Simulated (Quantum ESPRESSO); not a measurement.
# Angle-resolved view of monolayer GeS, part 5 of 7

How far below the vacuum do the levels of monolayer GeS lie, and where along the normal do they sit?

Quantum ESPRESSO 7.5; DFT, PBEsol, plane waves, ultrasoft GBRV pseudopotentials, scalar-relativistic (the session's first sound run).

So far: Set-up; Projected DOS and spectra; Relaxation; Self-consistent run; Planar potential and vacuum level.

## Step 6: Projected DOS and spectra (continued)

Window up to 5.2 eV. Shell moments, by row:

```csv
element,shell,occupied states an atom,centre of occupied part (eV),rms width of occupied part (eV),centre up to the window's top (eV),rms width up to the window's top (eV)
Ge,3d,10,-24.13,0.4158,-24.13,0.4562
Ge,4s,1.831,-6.4,3.717,-5.811,4.288
Ge,4p,1.93,-4.423,4.027,0.4697,4.603
S,3s,1.736,-11.67,2.889,-10.04,5.364
S,3p,4.422,-3.316,2.365,-1.927,3.526
```

The broadened DOS, unweighted empty DOS by E, zero at the valence-band maximum; read off at these points:

```csv
E (eV),"broadened DOS, unweighted empty DOS (states/eV/cell)"
-0.96,0
-0.66,0
-0.46,0
-0.16,0
0.04,0
0.34,0
0.64,1.6e-4
0.84,0.00273
1.14,0.0521
1.44,0.296
1.64,0.710
1.94,1.70
2.14,2.19
2.44,3.00
2.64,3.37
2.74,3.33
2.94,2.97
3.24,3.08
3.54,3.80
3.74,3.59
4.04,3.13
4.24,3.17
4.54,3.42
```

The spectra weight each projected shell by its atomic cross section (Dirac–Hartree–Slater) and angular factor, for linear light with the analyser at 54.7° from the polarisation. Broadening, on top of any smearing of the DOS itself: a Gaussian of 0.2 eV and a Lorentzian of 0.2 eV plus 0.05 times the binding energy (full widths). Each atom is damped by exp[−depth/(λ cos θ)], θ = 0° from the normal, λ from the universal curve. Curves are cut 10 eV under the photon energy, above any shell that the free atom's threshold puts out of reach, or at the lower edge of the window: 11.2 eV at 21.2 eV, 24.5 eV at 150 eV, 24.5 eV at 600 eV, 24.5 eV at 1486.7 eV and 24.5 eV at 5950 eV. Dipole terms alone, which is rough above 3 keV; no background, satellites or final-state effects.

Share of each shell in the spectrum's area (%), by photon energy:

```csv
shell,21.2 eV,150 eV,600 eV,1486.7 eV,5950 eV
Ge 3d,0.0,89.2,85.9,72.3,29.4
Ge 4s,0.1,1.1,2.6,7.7,33.8
Ge 4p,20.1,0.5,1.7,4.0,7.3
S 3s,0.0,2.5,4.1,9.6,24.8
S 3p,79.8,6.7,5.7,6.4,4.7
```

Cross sections used, in Mb an electron:

```csv
shell,21.2 eV,150 eV,600 eV,1486.7 eV,5950 eV
Ge 3d,-,0.63,0.034,0.0019,1.0e-5
Ge 4s,0.0022,0.028,0.0036,7.4e-4,4.3e-5
Ge 4p,0.73,0.012,0.0023,3.6e-4,8.9e-6
S 3s,-,0.067,0.0063,9.8e-4,3.4e-5
S 3p,1.1,0.071,0.0034,2.5e-4,2.5e-6
```

## Step 7: Bands by layer

The bands are solved at chosen points on the fixed potential, and their plane-wave coefficients give each state's share by layer.

Contents of bands.in:

```
&control
  calculation = 'bands'
  prefix = 'pes'
  outdir = './tmp'
  pseudo_dir = './pp'
  verbosity = 'high'
/
&system
  ibrav = 0
  nat = 4
  ntyp = 2
  ecutwfc = 40.0
  ecutrho = 200.0
  occupations = 'smearing'
  nbnd = 28
  smearing = 'fd'
  degauss = 0.00147
/
&electrons
  conv_thr = 2.4e-08
  mixing_beta = 0.3
  electron_maxstep = 120
  mixing_mode = 'local-TF'
  diago_full_acc = .true.
/
ATOMIC_SPECIES
Ge 72.6300 ge_pbesol_v1.4.uspp.F.UPF
S 32.0600 s_pbesol_v1.4.uspp.F.UPF
CELL_PARAMETERS angstrom
 3.645999740 0.000000000 0.000000000
 0.000000000 4.298998300 0.000000000
 0.000000000 0.000000000 17.681038770
ATOMIC_POSITIONS crystal
Ge 0.750000000 0.620659780 0.570813850
S 0.250000000 1.004740220 0.561165790
S 0.750000000 0.504740220 0.438834210
Ge 0.250000000 0.120659780 0.429186150
K_POINTS crystal
48
 0.50000000 0.00000000 0.00000000 1
 0.45833333 0.00000000 0.00000000 1
 0.41666667 0.00000000 0.00000000 1
 0.37500000 0.00000000 0.00000000 1
 0.33333333 0.00000000 0.00000000 1
 0.29166667 0.00000000 0.00000000 1
 ! [... 40 more points ...]
 0.50000000 0.08333333 0.00000000 1
 0.50000000 0.04166667 0.00000000 1
```

Command:

```bash
> OMP_NUM_THREADS=1 mpirun -n 4 pw.x -nk 4 -in bands.in > bands.out
```

What it wrote:

```text
[banner, memory and clock lines left out]
Program PWSCF v.7.5 starts

          URL

     Atomic positions and unit cell read from directory:
     ./tmp/pes.save/

     Message from routine setup:
     using ibrav=0 with symmetry is DISCOURAGED, use correct ibrav instead

     G-vector sticks info

     bravais-lattice index     =            0
     lattice parameter (alat)  =       6.8899  a.u.
     unit-cell volume          =    1870.2010 (a.u.)^3
     number of atoms/cell      =            4
     number of atomic types    =            2
     number of electrons       =        40.00
     number of Kohn-Sham states=           28
     kinetic-energy cutoff     =      40.0000  Ry
     charge density cutoff     =     200.0000  Ry
     Exchange-correlation= SLA  PW   PSX  PSC
                           (   1   4  10   8   0   0   0)

     celldm(1)=   6.889941  celldm(2)=   0.000000  celldm(3)=   0.000000
     celldm(4)=   0.000000  celldm(5)=   0.000000  celldm(6)=   0.000000

     crystal axes: (cart. coord. in units of alat)
               a(1) = (   1.000000   0.000000   0.000000 )
               a(2) = (   0.000000   1.179100   0.000000 )
               a(3) = (   0.000000   0.000000   4.849435 )

     reciprocal axes: (cart. coord. in units 2 pi/alat)
               b(1) = (  1.000000  0.000000  0.000000 )
               b(2) = (  0.000000  0.848104  0.000000 )
               b(3) = (  0.000000  0.000000  0.206210 )

     PseudoPot. # 1 for Ge read from file:
     ./pp/ge_pbesol_v1.4.uspp.F.UPF
     Pseudo is Ultrasoft + core correction, Zval = 14.0
     Generated by new atomic code, or converted to UPF format
     Using radial grid of  873 points,  6 beta functions with:
                l(1) =   0
                l(2) =   0
                l(3) =   1
                l(4) =   1
                l(5) =   2
                l(6) =   2
     Q(r) pseudized with  8 coefficients,  rinner =    1.400   1.400   1.400
                                                       1.400   1.400

     PseudoPot. # 2 for S  read from file:
     ./pp/s_pbesol_v1.4.uspp.F.UPF
     Pseudo is Ultrasoft + core correction, Zval =  6.0
     Generated by new atomic code, or converted to UPF format
     Using radial grid of  907 points,  6 beta functions with:
                l(1) =   0
                l(2) =   0
                l(3) =   1
                l(4) =   1
                l(5) =   2
                l(6) =   2
     Q(r) pseudized with  8 coefficients,  rinner =    1.300   1.300   1.300
                                                       1.300   1.300

     atomic species   valence    mass     pseudopotential
     Ge               14.00    72.63000     Ge( 1.00)
     S                 6.00    32.06000     S ( 1.00)

      4 Sym. Ops. (no inversion) found ( 3 have fractional translation)

                                    s                        frac. trans.

      isym =  1     identity

 cryst.   s( 1) = (     1          0          0      )
                  (     0          1          0      )
                  (     0          0          1      )

 cart.    s( 1) = (  1.0000000  0.0000000  0.0000000 )
                  (  0.0000000  1.0000000  0.0000000 )
                  (  0.0000000  0.0000000  1.0000000 )

      isym =  2     180 deg rotation - cart. axis [0,1,0]

 cryst.   s( 2) = (    -1          0          0      )    f =(  0.0000000 )
                  (     0          1          0      )       ( -0.5000000 )
                  (     0          0         -1      )       (  0.0000000 )

 cart.    s( 2) = ( -1.0000000  0.0000000  0.0000000 )    f =(  0.0000000 )
                  (  0.0000000  1.0000000  0.0000000 )       ( -0.5895500 )
                  (  0.0000000  0.0000000 -1.0000000 )       (  0.0000000 )

      isym =  3     inv. 180 deg rotation - cart. axis [0,0,1]

 cryst.   s( 3) = (     1          0          0      )    f =(  0.5000000 )
                  (     0          1          0      )       ( -0.5000000 )
                  (     0          0         -1      )       (  0.0000000 )

 cart.    s( 3) = (  1.0000000  0.0000000  0.0000000 )    f =(  0.5000000 )
                  (  0.0000000  1.0000000  0.0000000 )       ( -0.5895500 )
                  (  0.0000000  0.0000000 -1.0000000 )       (  0.0000000 )

      isym =  4     inv. 180 deg rotation - cart. axis [1,0,0]

 cryst.   s( 4) = (    -1          0          0      )    f =(  0.5000000 )
                  (     0          1          0      )       (  0.0000000 )
                  (     0          0          1      )       (  0.0000000 )

 cart.    s( 4) = ( -1.0000000  0.0000000  0.0000000 )    f =(  0.5000000 )
                  (  0.0000000  1.0000000  0.0000000 )       (  0.0000000 )
                  (  0.0000000  0.0000000  1.0000000 )       (  0.0000000 )

   Cartesian axes

     site n.     atom                  positions (alat units)
         1        Ge     tau(   1) = (   0.7500000   0.7318199   2.7681247  )
         2        S      tau(   2) = (   0.2500000   1.1846892   2.7213370  )
         3        S      tau(   3) = (   0.7500000   0.5951392   2.1280980  )
         4        Ge     tau(   4) = (   0.2500000   0.1422699   2.0813103  )

   Crystallographic axes

     site n.     atom                  positions (cryst. coord.)
         1        Ge     tau(   1) = (  0.7500000  0.6206598  0.5708138  )
         2        S      tau(   2) = (  0.2500000  1.0047402  0.5611658  )
         3        S      tau(   3) = (  0.7500000  0.5047402  0.4388342  )
         4        Ge     tau(   4) = (  0.2500000  0.1206598  0.4291861  )

     number of k points=    48  Fermi-Dirac smearing, width (Ry)=  0.0015
                       cart. coord. in units 2pi/alat
        k(    1) = (   0.5000000   0.0000000   0.0000000), wk =   0.0416667
        k(    2) = (   0.4583333   0.0000000   0.0000000), wk =   0.0416667
        k(    3) = (   0.4166667   0.0000000   0.0000000), wk =   0.0416667
        k(    4) = (   0.3750000   0.0000000   0.0000000), wk =   0.0416667
        k(    5) = (   0.3333333   0.0000000   0.0000000), wk =   0.0416667
        k(    6) = (   0.2916667   0.0000000   0.0000000), wk =   0.0416667
        k(    7) = (   0.2500000   0.0000000   0.0000000), wk =   0.0416667
        k(    8) = (   0.2083333   0.0000000   0.0000000), wk =   0.0416667
        k(    9) = (   0.1666667   0.0000000   0.0000000), wk =   0.0416667
        k(   10) = (   0.1250000   0.0000000   0.0000000), wk =   0.0416667
        k(   11) = (   0.0833333   0.0000000   0.0000000), wk =   0.0416667
        k(   12) = (   0.0416667   0.0000000   0.0000000), wk =   0.0416667
        k(   13) = (   0.0000000   0.0000000   0.0000000), wk =   0.0416667
        k(   14) = (   0.0000000   0.0353377   0.0000000), wk =   0.0416667
        k(   15) = (   0.0000000   0.0706754   0.0000000), wk =   0.0416667
        k(   16) = (   0.0000000   0.1060131   0.0000000), wk =   0.0416667
[...]
cryst. coord.
[...]
k(   41) = (   0.5000000   0.3333333   0.0000000), wk =   0.0416667
        k(   42) = (   0.5000000   0.2916667   0.0000000), wk =   0.0416667
        k(   43) = (   0.5000000   0.2500000   0.0000000), wk =   0.0416667
        k(   44) = (   0.5000000   0.2083333   0.0000000), wk =   0.0416667
        k(   45) = (   0.5000000   0.1666667   0.0000000), wk =   0.0416667
        k(   46) = (   0.5000000   0.1250000   0.0000000), wk =   0.0416667
        k(   47) = (   0.5000000   0.0833333   0.0000000), wk =   0.0416667
        k(   48) = (   0.5000000   0.0416667   0.0000000), wk =   0.0416667

     Dense  grid:    89241 G-vectors     FFT dimensions: (  32,  40, 160)

     Smooth grid:    63929 G-vectors     FFT dimensions: (  30,  36, 135)

     Dynamical RAM for                 wfc:       3.41 MB

     Dynamical RAM for     wfc (w. buffer):       3.41 MB

     Dynamical RAM for           str. fact:       2.72 MB

     Dynamical RAM for           local pot:       0.00 MB

     Dynamical RAM for          nlocal pot:       8.78 MB

     Dynamical RAM for                qrad:       2.27 MB

     Dynamical RAM for          rho,v,vnew:       8.77 MB

     Dynamical RAM for           G-vectors:       5.59 MB

     Dynamical RAM for          h,s,v(r/c):       0.14 MB

     Dynamical RAM for          <psi|beta>:       0.03 MB

     Dynamical RAM for                 psi:       6.83 MB

     Dynamical RAM for                hpsi:       6.83 MB

     Dynamical RAM for                spsi:       6.83 MB

     Dynamical RAM for      wfcinit/wfcrot:       6.85 MB

     Dynamical RAM for           addusdens:      65.02 MB

     The potential is recalculated from file :
     ./tmp/pes.save/charge-density

     negative rho (up, down):  6.427E-05 0.000E+00
     Starting wfcs are   26 randomized atomic wfcs +    2 random wfcs

     Band Structure Calculation
     Davidson diagonalization with overlap

     Computing kpt #:     1  of    12 on this pool

     Computing kpt #:     2  of    12 on this pool

     Computing kpt #:     3  of    12 on this pool

     Computing kpt #:     4  of    12 on this pool

     Computing kpt #:     5  of    12 on this pool

     Computing kpt #:     6  of    12 on this pool

     Computing kpt #:     7  of    12 on this pool

     Computing kpt #:     8  of    12 on this pool

     Computing kpt #:     9  of    12 on this pool

     Computing kpt #:    10  of    12 on this pool

     Computing kpt #:    11  of    12 on this pool

     Computing kpt #:    12  of    12 on this pool

     ethr =  6.00E-11,  avg # of iterations = 39.6

     End of band structure calculation

          k = 0.5000 0.0000 0.0000 (  7974 PWs)   bands (ev):

   -25.5306 -25.5306 -25.5129 -25.5129 -25.4911 -25.4911 -25.4814 -25.4814
   -25.4617 -25.4617 -14.0123 -14.0123  -9.3694  -9.3694  -4.6037  -4.6037
    -3.6797  -3.6797  -2.3500  -2.3500   0.4342   0.4342   1.2176   1.2176
     2.4800   2.4800   5.5773   5.5773

          k = 0.4583 0.0000 0.0000 (  7988 PWs)   bands (ev):

   -25.5305 -25.5305 -25.5135 -25.5126 -25.4918 -25.4905 -25.4817 -25.4811
   -25.4622 -25.4613 -14.2014 -13.8454  -9.5455  -9.1334  -4.6466  -4.6293
    -3.7515  -3.6144  -2.3786  -2.2828   0.2486   0.6764   1.0861   1.4555
     2.1709   2.7997   5.3252   5.6269

          k = 0.4167 0.0000 0.0000 (  7998 PWs)   bands (ev):

   -25.5302 -25.5302 -25.5144 -25.5128 -25.4925 -25.4899 -25.4818 -25.4805
   -25.4629 -25.4610 -14.4016 -13.7116  -9.6530  -8.8483  -4.7354  -4.7194
    -3.8506  -3.5486  -2.3435  -2.2169   0.1394   0.9618   1.0765   1.7542
     1.9051   3.1163   5.0155   5.4488

          k = 0.3750 0.0000 0.0000 (  7998 PWs)   bands (ev):

   -25.5296 -25.5296 -25.5156 -25.5133 -25.4932 -25.4893 -25.4817 -25.4798
   -25.4637 -25.4609 -14.6032 -13.6188  -9.6886  -8.5254  -4.8507  -4.8391
    -3.9837  -3.4937  -2.2490  -2.1872   0.1320   1.1882   1.2638   1.6162
     2.1802   3.4093   4.7199   5.1902

          k = 0.3333 0.0000 0.0000 (  8014 PWs)   bands (ev):

   -25.5290 -25.5288 -25.5169 -25.5141 -25.4939 -25.4888 -25.4815 -25.4790
   -25.4645 -25.4609 -14.7984 -13.5689  -9.6566  -8.1769  -4.9998  -4.9332
    -4.1375  -3.4588  -2.2109  -2.1183   0.2432   1.2925   1.4043   1.6923
     2.6061   3.6381   4.4824   4.9245

          k = 0.2917 0.0000 0.0000 (  8020 PWs)   bands (ev):

   -25.5284 -25.5279 -25.5183 -25.5153 -25.4946 -25.4884 -25.4813 -25.4781
[...]
3.0554   3.7227   4.3637   4.6752

          k = 0.2500 0.0000 0.0000 (  8012 PWs)   bands (ev):

[...]
3.4930   3.6398   4.3511   4.4515

          k = 0.2083 0.0000 0.0000 (  7984 PWs)   bands (ev):

[...]
3.4975   3.8580   4.2580   4.3174

          k = 0.1667 0.0000 0.0000 (  7984 PWs)   bands (ev):

[...]
3.3628   4.0959   4.1349   4.2363

          k = 0.1250 0.0000 0.0000 (  7982 PWs)   bands (ev):

[...]
3.2550   3.9722   4.1416   4.4118

          k = 0.0833 0.0000 0.0000 (  7962 PWs)   bands (ev):

[...]
3.1763   3.8822   4.0570   4.6885

          k = 0.0417 0.0000 0.0000 (  7973 PWs)   bands (ev):

[...]
3.1431   3.8279   3.9948   4.8952

          k = 0.0000 0.0000 0.0000 (  7975 PWs)   bands (ev):

[...]
3.1616   3.8098   3.9700   4.9725

          k = 0.0000 0.0353 0.0000 (  7975 PWs)   bands (ev):

[...]
3.1228   3.8234   3.9802   4.9134

          k = 0.0000 0.0707 0.0000 (  7961 PWs)   bands (ev):

[...]
3.0941   3.8643   4.0091   4.7490

          k = 0.0000 0.1060 0.0000 (  7951 PWs)   bands (ev):

[...]
3.1596   3.9321   4.0508   4.5084

[...]
k = 0.5000 0.2827 0.0000 (  8014 PWs)   bands (ev):

[...]
4.4272   4.4272   5.1768   5.1768

          k = 0.5000 0.2474 0.0000 (  8010 PWs)   bands (ev):

[...]
4.0770   4.0770   5.1339   5.1339

          k = 0.5000 0.2120 0.0000 (  7990 PWs)   bands (ev):

[...]
3.6304   3.6304   5.1825   5.1825

          k = 0.5000 0.1767 0.0000 (  7996 PWs)   bands (ev):

[...]
3.1471   3.1471   5.2777   5.2777

          k = 0.5000 0.1414 0.0000 (  8012 PWs)   bands (ev):

[...]
2.6821   2.6821   5.3868   5.3868

          k = 0.5000 0.1060 0.0000 (  8012 PWs)   bands (ev):

[...]
-25.4616 -25.4616 -13.9786 -13.9786  -9.3220  -9.3220  -4.9163  -4.9163
    -3.9051  -3.9051  -2.3488  -2.3488   0.4398   0.4398   2.1483   2.1483
     2.5309   2.5309   5.4804   5.4804

          k = 0.5000 0.0707 0.0000 (  7996 PWs)   bands (ev):

   -25.5308 -25.5308 -25.5129 -25.5129 -25.4910 -25.4910 -25.4814 -25.4814
   -25.4616 -25.4616 -13.9970 -13.9970  -9.3478  -9.3478  -4.7506  -4.7506
    -3.7971  -3.7971  -2.3225  -2.3225   0.3522   0.3522   1.7182   1.7182
     2.5011   2.5011   5.5407   5.5407

          k = 0.5000 0.0353 0.0000 (  7994 PWs)   bands (ev):

   -25.5307 -25.5307 -25.5129 -25.5129 -25.4911 -25.4911 -25.4814 -25.4814
   -25.4617 -25.4617 -14.0084 -14.0084  -9.3640  -9.3640  -4.6415  -4.6415
    -3.7134  -3.7134  -2.3365  -2.3365   0.3856   0.3856   1.3700   1.3700
     2.4853   2.4853   5.5695   5.5695

     XML data file, pseudopotentials, collected wavefunctions

                                        0.00s GPU  (     551 calls)
```

Wall time 26 s (4 MPI ranks of Intel Xeon Platinum 8375C at 2.90GHz (Ice Lake), shared host).

A(k,E), total over k along the path and E. Zero: valence-band maximum.

Ten even steps from '0' (0.02 eV⁻¹) to '9' (3.96 eV⁻¹), each cell a mean:
```
422354333233348975345555434865
254423423444565434532222441242
557321123234443344100000033136
442442111234334531000000003423
533212222210121100000000000355
111000000000000000000000000011
000000000000000000000000000000
000001221101232221000000000000
112232222333214554100000000111
555431101243331112521111123555
211123334533221100155555554222
223333333222345411111111111112
553211111114566775520000012565
433322233454233463253100145334
455444333433210014113534532454
012344444321000002411353235310
000012232100000000254455541000
000001332100000000023322100000
000012001210000000000000000000
000110000021000000000000000000
001200000002100000000000000000
012000000000210000000000000000
```
Columns: k along the path (Å⁻¹) from 0 to 3.18 (not evenly spaced); rows upwards: E (eV) from -7.28 to 3.91.

A(k,E), top over k along the path and E. Zero: valence-band maximum.

Ten even steps from '0' (0.01 eV⁻¹) to '9' (1.17 eV⁻¹), each cell a mean:
```
422343333223248976345555435865
254413322433565433532222431242
556321122233443344100000023135
442342111234334530000000003323
532212333210121100000000000355
111000000000000000000000000011
000000000000000000000000000000
000011222101222120000000000000
112333222333213444100000000111
566431101244331102521111224565
211123334432211000256666664222
222223333212234311111111111112
442111110113455675520000012455
322221222233233453243100145323
344333222323310013113434531343
001343333331000001311243224200
000012232100000000243444431000
000001333100000000013221100000
000012001210000000000000000000
000110000021000000000000000000
001200000002100000000000000000
012000000000210000000000000000
```
Columns: k along the path (Å⁻¹) from 0 to 3.18 (not evenly spaced); rows upwards: E (eV) from -7.28 to 3.91.

(Part 5 of 7 ends here.)

[Logs are printed without paths, hosts, clocks, repeated set-up lines and the standing remarks that a program may print on its own settings, such as how far it seeks lower states.]

[Hosts, paths, dates, database ids (printed as entryN), source tags and the programs' standing remarks are cut or masked in the printed files.]

[Maps of the electrostatic potential energy from the unnamed code leave out the sawtooth potential of an applied field or a dipole correction, so their vacuum need not be flat; work functions include it.]
